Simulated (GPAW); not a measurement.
# PtS2: what the settings do to the optical spectrum

Settings are changed, step by step, from a base run on PtS2.

Calculated with GPAW 26.7.0; DFT, PBE, plane-wave PAW (GPAW data sets), scalar-relativistic, RPA, optical limit.

### Step 1. The structure

It takes space group P-3m1 (No. 164, trigonal). Conventional cell: a = 3.543 Å, b = 3.543 Å, c = 5.039 Å, α = 90.00°, β = 90.00°, γ = 120.00°. Nearest to Pt lie 6 S at 2.34 Å. S has 3 Pt at 2.34 Å nearest. Farther neighbours and most contacts between anions are not listed.

### Step 2. Ground state

First the ground state: is it a metal or has it a gap?

This step: DFT, PBE, plane-wave PAW (GPAW data sets), scalar-relativistic, ground state (GPAW 26.7.0).

The input, gs.py:

```python
from ase import Atoms
from ase.dft.bandgap import bandgap
from gpaw import GPAW, PW, FermiDirac

atoms = Atoms(['Pt', 'S', 'S'],
              cell=[[3.543200000006, 0.000000000000, 0.000000000000],
                    [-1.771600000003, 3.068501210694, 0.000000000000],
                    [0.000000000000, 0.000000000000, 5.038800000000]],
              scaled_positions=[[0.000000000000, 0.000000000000, 0.000000000000],
                                [0.666666666667, 0.333333333333, 0.773000000000],
                                [0.333333333333, 0.666666666667, 0.227000000000]],
              pbc=[True, True, True])
atoms.calc = GPAW(mode=PW(400), xc='PBE', kpts={'size': (9, 9, 5), 'gamma': True},
                  occupations=FermiDirac(0.05), maxiter=150, txt='gs.txt')
print('energy (eV)', atoms.get_potential_energy())
print('Fermi level (eV)', atoms.calc.get_fermi_level())
print('valence electrons', atoms.calc.get_number_of_electrons())
print('gap (eV)', bandgap(atoms.calc, output=None)[0])
print('direct gap (eV)', bandgap(atoms.calc, direct=True, output=None)[0])
atoms.calc.write('gs.gpw')
```

Launch:

```
$ OMP_NUM_THREADS=1 python gs.py
```

Numbers of over 12 decimals in the logs are rounded to 6 here.

The log of the run:

```text
__  _  _
 | _ |_)|_||  |
 |__||  | ||/\| - 26.7.0

Versions:
  Python: 3.12.14
  ASE:    3.29.0
  Numpy:  2.5.5
  Scipy:  1.18.1
  Libxc:  7.0.0

Input parameters:
  mode=PW(ecut=400.0),
  kpts=MonkhorstPack(size=(9, 9, 5), gamma=True),
  maxiter=150,
  occupations=Occupations(name='fermi-dirac', width=0.05, fixmagmom=False),
  xc=XC(name='PBE')

Diagonalizing LCAO Hamiltonian
Converting LCAO to pw mode

            S

[...]
|         18 |        15.265 |     0.000 |
|         19 |        15.265 |     0.000 |

Gap: 0.992 eV
Transition (v -> c):
  (s=0, k=12, n=13, [0.22, 0.00, -0.20]) -> (s=0, k=22, n=14, [0.33, 0.00, -0.20])
Direct/indirect transitions are different
Direct gap: 1.041 eV
Transition at: (s=0, k=12, n=13, [0.22, 0.00, -0.20])

--- standard output ---
energy (eV) -15.440268
Fermi level (eV) 7.869411
valence electrons 28.0
gap (eV) 0.991705
direct gap (eV) 1.040553
[key lines of the parts left out:]
Converged in 9 steps
Free energy:     -15.440270
dipole moment: (-6.145617, -10.644521, -17.479417)  # |e|*Ang
```

Wall time 20 s (1 thread of Arm Neoverse V1, shared host); peak memory 0.17 GiB.

This step gave:

| Property | Result |
| --- | --- |
| energy | -15.44 eV |
| Fermi energy | 7.869 eV |
| gap on the k-mesh | 0.9917 eV |
| direct gap on the mesh | 1.041 eV |
| electrons | 28 |

There is a gap, 0.99 eV on this mesh (points off the mesh can give less), so no carriers' term is needed.

### Step 3. Bands for the response

At the fixed density, many empty bands are solved on the mesh of the response, since the spectrum sums over them.

This step: DFT, PBE, plane-wave PAW (GPAW data sets), scalar-relativistic, bands at fixed density (GPAW 26.7.0).

The input, nscf.py:

```python
from ase.dft.bandgap import bandgap
from gpaw import GPAW, FermiDirac

calc = GPAW('gs.gpw').fixed_density(kpts={'size': (18, 18, 12), 'gamma': True}, nbands=48, convergence={'bands': 42},
                                    occupations=FermiDirac(0.001), txt='nscf.txt')
print('gap (eV)', bandgap(calc, output=None)[0])
print('direct gap (eV)', bandgap(calc, direct=True, output=None)[0])
print('top band over the Fermi level (eV)', min(calc.get_eigenvalues(kpt=k)[41] for k in range(len(calc.get_ibz_k_points()))) - calc.get_fermi_level())
calc.write('full.gpw', mode='all')
```

Launch:

```
$ OMP_NUM_THREADS=1 python nscf.py
```

The log of the run:

```text
Diagonalizing LCAO Hamiltonian
Converting LCAO to pw mode
convergence criteria:
- Maximum integral of absolute [eigenst]ate change: 4e-08 eV^2 / valence electron
maximum number of iterations: 150

SCF iterations
|iter     |      energy | eigst |  dens |
|iter:   1||             | +3.32 |       |
|iter:   2||             | +2.02 |       |
|iter:   3||             | +1.02 |       |
[...]
|iter:  11||             | -6.12 |       |
|iter:  12||             | -6.82 |       |
|iter:  13||             | -7.43c|       |
SCF steps: 13
  __  _  _
 | _ |_)|_||  |
 |__||  | ||/\| - 26.7.0

Versions:
  Python: 3.12.14
  ASE:    3.29.0
  Numpy:  2.5.5
  Scipy:  1.18.1
  Libxc:  7.0.0

Input parameters:
  mode=PW(ecut=400.0),
  convergence={'bands': 42},
  gpts=array([18, 18, 24]),
  kpts=MonkhorstPack(size=(18, 18, 12), gamma=True),
  maxiter=150,
  nbands=48,
  occupations=Occupations(name='fermi-dirac', width=0.001, fixmagmom=False),
  parallel={},
  xc=XC(name='PBE')

--- standard output ---
gap (eV) 0.704217
direct gap (eV) 0.947121
top band over the Fermi level (eV) 28.100086
```

Elapsed: 7.9 min, on 1 thread; peak memory 0.55 GiB.

This step gave:

```
gap on the k-mesh      : 0.7042 eV
direct gap on the mesh : 0.9471 eV
```

### Step 4. Dielectric function, RPA

Transitions between filled and empty bands, summed over the zone, give the optical response, so mesh, band count and broadening shape it.

The induced potential is part of this response.

This step: DFT, PBE, plane-wave PAW (GPAW data sets), scalar-relativistic, RPA, optical limit (GPAW 26.7.0).

The input, df.py:

```python
from gpaw.response.df import DielectricFunction

df = DielectricFunction('full.gpw', frequencies={'type': 'nonlinear', 'domega0': 0.03, 'omega2': 8},
                        ecut=50,
                        eta=0.2,
                        nbands=42,
                        txt='df.txt')
for direction in ['x', 'z']:
    df.get_dielectric_function(xc='RPA', direction=direction, filename=f'df_{direction}.csv')
```

Launch:

```
$ OMP_NUM_THREADS=1 python df.py
```

The log of the run:

```text
Using integrator: PointIntegrator
NonLinearFrequencyDescriptor(from 0.000 to 86.247 eV, 527 points)
Nonperiodic BCs:  [False False False]
Using integrator: PointIntegrator
NonLinearFrequencyDescriptor(from 0.000 to 86.247 eV, 527 points)
Nonperiodic BCs:  [False False False]

Calculating chi0 body with:
    Ground state adapter containing:
    Number of spins: 1
    Number of kpoints: 3888
    Number of irreducible kpoints: 394
    Number of completely occupied states: 14
    Number of partially occupied states: 14

    Linear response parametrization:
    q_c: [0.0, 0.0, 0.0]
[...]
Calculating chi0 optical extensions with:
    Ground state adapter containing:
    Number of spins: 1
    Number of kpoints: 3888
    Number of irreducible kpoints: 394
    Number of completely occupied states: 14
    Number of partially occupied states: 14

    Linear response parametrization:
    Number of frequency points: 527
    Planewave cutoff: 50.0
    Number of bands: 42
    Number of planewaves: 41
    Broadening (eta): 0.2
Integrating chi0 head and wings.

Symmetries of q_c:
    Direct symmetries (Uq -> q): 12
    Indirect symmetries (TUq -> q): 0
In total 12 allowed symmetries.

394 groups of equivalent kpoints. 89.866255% reduction.

Integral kind: spectral function wings
```

It took 68 s on 1 thread; peak memory 0.32 GiB.

Numbers from this step:

| Item | Value |
| --- | --- |
| electronic dielectric constant ε∞, mean over x, y and z (by symmetry where fewer were run) | 14.14 |

Sum at mesh points, not converged in k; values under the direct gap are tails of Lorentzian lines. The Im ε by photon energy; read off at these points:

```csv
photon energy (eV),E ∥ x,E ∥ z
0.0,0,0
1.0,2.45,3.10
1.6,12.3,7.05
2.0,15.5,5.80
2.4,17.4,4.96
3.0,15.3,5.69
4.0,9.92,2.77
5.0,4.73,1.32
6.0,4.63,3.13
6.7,5.40,3.59
7.0,6.05,3.43
8.0,6.84,2.96
9.0,4.08,3.17
10.0,2.23,2.93
11.0,2.48,3.03
12.0,2.88,3.45
13.0,2.73,2.91
14.0,2.02,2.29
15.0,1.49,2.04
16.0,1.22,1.85
17.0,1.08,1.73
18.0,0.830,1.47
19.0,0.694,1.23
```

The most distinct maxima of the Im ε (E ∥ x) lie at 2.43 and 7.91 eV, the highest at 2.43 eV. 

### Step 5. Local-field cutoff, 20 eV

The size of the dielectric matrix is changed.

The input, df.py:

```python
from gpaw.response.df import DielectricFunction

df = DielectricFunction('full.gpw', frequencies={'type': 'nonlinear', 'domega0': 0.03, 'omega2': 8},
                        ecut=20,
                        eta=0.2,
                        nbands=42,
                        txt='df.txt')
for direction in ['z']:
    df.get_dielectric_function(xc='RPA', direction=direction, filename=f'df_{direction}.csv')
```

Launch:

```
$ OMP_NUM_THREADS=1 python df.py
```

The log of the run:

```text
Using integrator: PointIntegrator
NonLinearFrequencyDescriptor(from 0.000 to 86.247 eV, 527 points)
Nonperiodic BCs:  [False False False]
Using integrator: PointIntegrator
NonLinearFrequencyDescriptor(from 0.000 to 86.247 eV, 527 points)
Nonperiodic BCs:  [False False False]

Calculating chi0 body with:
    Ground state adapter containing:
    Number of spins: 1
    Number of kpoints: 3888
    Number of irreducible kpoints: 394
    Number of completely occupied states: 14
    Number of partially occupied states: 14

    Linear response parametrization:
    q_c: [0.0, 0.0, 0.0]
[...]
Calculating chi0 optical extensions with:
    Ground state adapter containing:
    Number of spins: 1
    Number of kpoints: 3888
    Number of irreducible kpoints: 394
    Number of completely occupied states: 14
    Number of partially occupied states: 14

    Linear response parametrization:
    Number of frequency points: 527
    Planewave cutoff: 20.0
    Number of bands: 42
    Number of planewaves: 9
    Broadening (eta): 0.2
Integrating chi0 head and wings.

Symmetries of q_c:
    Direct symmetries (Uq -> q): 12
    Indirect symmetries (TUq -> q): 0
In total 12 allowed symmetries.

394 groups of equivalent kpoints. 89.866255% reduction.

Integral kind: spectral function wings
```

Elapsed: 68 s, on 1 thread; peak memory 0.28 GiB.

Read-outs, printed or worked out from the files:

* electronic dielectric constant ε∞ along z: 9.405

The local-field cutoff is low, so local fields may not be converged.

The runs together. Im ε against photon energy; read off at these points:

```
photon energy (eV)  base run  local-field cutoff, 20 eV
              0.00         0                          0
              0.50     0.531                      0.528
              1.00      3.10                       3.09
              1.50      6.60                       6.56
              1.63      7.07                       7.00
              2.00      5.80                       5.71
              2.50      4.94                       4.87
              3.00      5.69                       5.68
              3.22      5.81                       5.79
              3.50      5.17                       5.13
              4.00      2.77                       2.79
              4.50      1.85                       1.90
              5.00      1.32                       1.33
              5.50      1.61                       1.64
              6.00      3.13                       3.17
              6.50      3.45                       3.49
              6.71      3.59                       3.64
              7.00      3.43                       3.54
              7.50      3.07                       3.21
              8.00      2.96                       3.08
              8.50      2.84                       3.17
              9.00      3.17                       3.42
              9.50      3.22                       3.34
             10.00      2.93                       3.48
             10.50      3.19                       4.20
             11.00      3.03                       4.21
             11.50      3.11                       4.54
             11.79      3.40                       4.77
             12.00      3.45                       4.61
             12.50      3.08                       3.86
             13.00      2.91                       3.56
             13.50      2.55                       3.01
             14.00      2.29                       2.67
             14.50      2.09                       2.44
             15.00      2.04                       2.39
             15.50      1.94                       2.09
             16.00      1.85                       1.73
             16.50      1.78                       1.55
             17.00      1.73                       1.35
             17.50      1.56                       1.22
             18.00      1.47                       1.10
             18.50      1.33                      0.995
             19.00      1.23                      0.903
             19.50      1.20                      0.821
```

ε∞ along z goes from 9.25 to 9.40, at about the same cost with the bands' step included (this step alone took 68 s, against 68 s). The two runs hold different numbers of directions, so their times don't compare closely.

### Step 6. Broadening, 0.02 eV

The broadening is typed; it stands in for lifetimes and for the finite mesh, and it sets peak heights.

The input, df.py:

```python
from gpaw.response.df import DielectricFunction

df = DielectricFunction('full.gpw', frequencies={'type': 'nonlinear', 'domega0': 0.03, 'omega2': 8},
                        ecut=50,
                        eta=0.02,
                        nbands=42,
                        txt='df.txt')
for direction in ['x']:
    df.get_dielectric_function(xc='RPA', direction=direction, filename=f'df_{direction}.csv')
```

Launch:

```
$ OMP_NUM_THREADS=1 python df.py
```

The log of the run:

```text
Using integrator: PointIntegrator
NonLinearFrequencyDescriptor(from 0.000 to 86.247 eV, 527 points)
Nonperiodic BCs:  [False False False]
Using integrator: PointIntegrator
NonLinearFrequencyDescriptor(from 0.000 to 86.247 eV, 527 points)
Nonperiodic BCs:  [False False False]

Calculating chi0 body with:
    Ground state adapter containing:
    Number of spins: 1
    Number of kpoints: 3888
    Number of irreducible kpoints: 394
    Number of completely occupied states: 14
    Number of partially occupied states: 14

    Linear response parametrization:
    q_c: [0.0, 0.0, 0.0]
[...]
Calculating chi0 optical extensions with:
    Ground state adapter containing:
    Number of spins: 1
    Number of kpoints: 3888
    Number of irreducible kpoints: 394
    Number of completely occupied states: 14
    Number of partially occupied states: 14

    Linear response parametrization:
    Number of frequency points: 527
    Planewave cutoff: 50.0
    Number of bands: 42
    Number of planewaves: 41
    Broadening (eta): 0.02
Integrating chi0 head and wings.

Symmetries of q_c:
    Direct symmetries (Uq -> q): 12
    Indirect symmetries (TUq -> q): 0
In total 12 allowed symmetries.

394 groups of equivalent kpoints. 89.866255% reduction.

Integral kind: spectral function wings
```

The job ended after 69 s (1 thread; peak memory 0.32 GiB).

Read-outs, printed or worked out from the files:

```
electronic dielectric constant ε∞ along x : 16.70
```

The Im ε has structure finer than the step of the table below, so its rows give means over 0.5 eV, whole bins alone (the curve runs from 0 to 19.9 eV). Peaks (eV: height): base run 2.43: 17.4, 7.91: 6.87; broadening, 0.02 eV 1.77: 25.8, 2.21: 22.9, 2.36: 23.8, 2.51: 21.5, 2.94: 18.9, 3.34: 19.3, 8.03: 7.94.

The runs together. Table of Im ε by photon energy; means over each step:

```csv
photon energy (eV),base run,"broadening, 0.02 eV"
0.5,0.669,0.0707
1.0,2.65,1.15
1.5,9.89,11.2
2.0,15.7,18.0
2.5,17.2,19.8
3.0,15.3,15.9
3.5,13.5,15.3
4.0,9.98,10.2
4.5,6.86,6.53
5.0,4.79,4.10
5.5,4.38,3.99
6.0,4.61,4.54
6.5,4.94,4.70
7.0,6.01,6.27
7.5,6.65,7.16
8.0,6.76,7.37
8.5,5.82,6.29
9.0,4.11,4.04
9.5,2.78,2.42
10.0,2.27,1.92
10.5,2.37,2.30
11.0,2.48,2.41
11.5,2.61,2.56
12.0,2.86,2.95
12.5,3.01,3.23
13.0,2.73,2.83
13.5,2.33,2.34
14.0,2.02,2.03
14.5,1.70,1.65
15.0,1.49,1.44
15.5,1.36,1.35
16.0,1.22,1.17
16.5,1.15,1.13
17.0,1.08,1.08
17.5,0.958,0.939
18.0,0.834,0.794
18.5,0.758,0.735
19.0,0.695,0.666
19.5,0.656,0.637
```

ε∞ along x goes from 16.6 to 16.7, at about the same cost with the bands' step included (this step alone took 69 s, against 68 s). The two runs hold different numbers of directions, so their times don't compare closely.

### Step 7. One more variant

In this try the input is made faulty on purpose, to show what that does.

Edit df.py of step 6 so:

```diff
@@ -3,4 +3,4 @@
 df = DielectricFunction('full.gpw', frequencies={'type': 'nonlinear', 'domega0': 0.03, 'omega2': 8},
-                        ecut=50,
-                        eta=0.02,
+                        ecut=1,
+                        eta=0.2,
                         nbands=42,
```

Launch:

```
$ OMP_NUM_THREADS=1 python df.py
```

The log of the run:

```text
Using integrator: PointIntegrator
NonLinearFrequencyDescriptor(from 0.000 to 86.247 eV, 527 points)
Nonperiodic BCs:  [False False False]
Using integrator: PointIntegrator
NonLinearFrequencyDescriptor(from 0.000 to 86.247 eV, 527 points)
Nonperiodic BCs:  [False False False]

Calculating chi0 body with:
    Ground state adapter containing:
    Number of spins: 1
    Number of kpoints: 3888
    Number of irreducible kpoints: 394
    Number of completely occupied states: 14
    Number of partially occupied states: 14

    Linear response parametrization:
    q_c: [0.0, 0.0, 0.0]
    Number of frequency points: 527
    Planewave cutoff: 1.0
    Number of bands: 42
    Number of planewaves: 1
    Broadening (eta): 0.2

Integrating chi0 body.

Symmetries of q_c:
    Direct symmetries (Uq -> q): 12
    Indirect symmetries (TUq -> q): 0
In total 12 allowed symmetries.

394 groups of equivalent kpoints. 89.866255% reduction.

Integral kind: spectral function

Calculating chi0 optical extensions with:
    Ground state adapter containing:
    Number of spins: 1
    Number of kpoints: 3888
    Number of irreducible kpoints: 394
    Number of completely occupied states: 14
    Number of partially occupied states: 14

    Linear response parametrization:
    Number of frequency points: 527
    Planewave cutoff: 1.0
    Number of bands: 42
    Number of planewaves: 1
    Broadening (eta): 0.2
Integrating chi0 head and wings.

Symmetries of q_c:
    Direct symmetries (Uq -> q): 12
    Indirect symmetries (TUq -> q): 0
In total 12 allowed symmetries.

394 groups of equivalent kpoints. 89.866255% reduction.

Integral kind: spectral function wings
```

Run time: 70 s. Hardware: 1 thread; peak memory 0.28 GiB.

The run finished. A setting was moved off its sound value on purpose, so it serves as a test and not as the result.

The fault put into the input: a local-field cutoff so low that hardly any G vector is left.

The cure is to go back to the base run's input.

ε∞ along x goes from 16.6 to 18.0, at about the same cost with the bands' step included (this step alone took 70 s, against 68 s).

The runs together. The Im ε by photon energy; read off at these points:

| photon energy (eV) | sound run | this run |
| --- | --- | --- |
| 0.00 | 0 | 0 |
| 0.50 | 0.632 | 0.706 |
| 1.00 | 2.45 | 2.72 |
| 1.50 | 9.92 | 11.2 |
| 2.00 | 15.5 | 17.8 |
| 2.36 | 17.4 | 19.5 |
| 2.43 | 17.4 | 19.5 |
| 2.50 | 17.4 | 19.4 |
| 3.00 | 15.3 | 16.8 |
| 3.50 | 13.7 | 14.4 |
| 4.00 | 9.92 | 10.00 |
| 4.50 | 6.81 | 6.83 |
| 5.00 | 4.73 | 4.77 |
| 5.50 | 4.36 | 4.43 |
| 6.00 | 4.63 | 4.70 |
| 6.50 | 4.89 | 5.11 |
| 7.00 | 6.05 | 6.41 |
| 7.50 | 6.65 | 6.84 |
| 7.91 | 6.87 | 6.98 |
| 8.00 | 6.84 | 6.95 |
| 8.50 | 5.88 | 6.08 |
| 9.00 | 4.08 | 4.29 |
| 9.50 | 2.73 | 3.00 |
| 10.00 | 2.23 | 2.63 |
| 10.50 | 2.38 | 3.01 |
| 11.00 | 2.48 | 3.13 |
| 11.50 | 2.59 | 3.33 |
| 12.00 | 2.88 | 3.72 |
| 12.50 | 3.05 | 3.78 |
| 13.00 | 2.73 | 3.15 |
| 13.50 | 2.33 | 2.69 |
| 14.00 | 2.02 | 2.33 |
| 14.50 | 1.69 | 1.98 |
| 15.00 | 1.49 | 1.82 |
| 15.50 | 1.37 | 1.53 |
| 16.00 | 1.22 | 1.19 |
| 16.50 | 1.15 | 1.00 |
| 17.00 | 1.08 | 0.846 |
| 17.50 | 0.954 | 0.727 |
| 18.00 | 0.830 | 0.648 |
| 18.50 | 0.759 | 0.578 |
| 19.00 | 0.694 | 0.486 |
| 19.50 | 0.656 | 0.424 |

(Part 1 of 2 ends here.)

[Machine, clock and banner lines and Python warnings are left out of the logs.]

[Logs are printed without paths, hosts, clocks, repeated set-up lines and the standing remarks that a program may print on its own settings, such as how far it seeks lower states.]

[Hosts, paths, dates, database ids (printed as entryN), source tags and the programs' standing remarks are cut or masked in the printed files.]
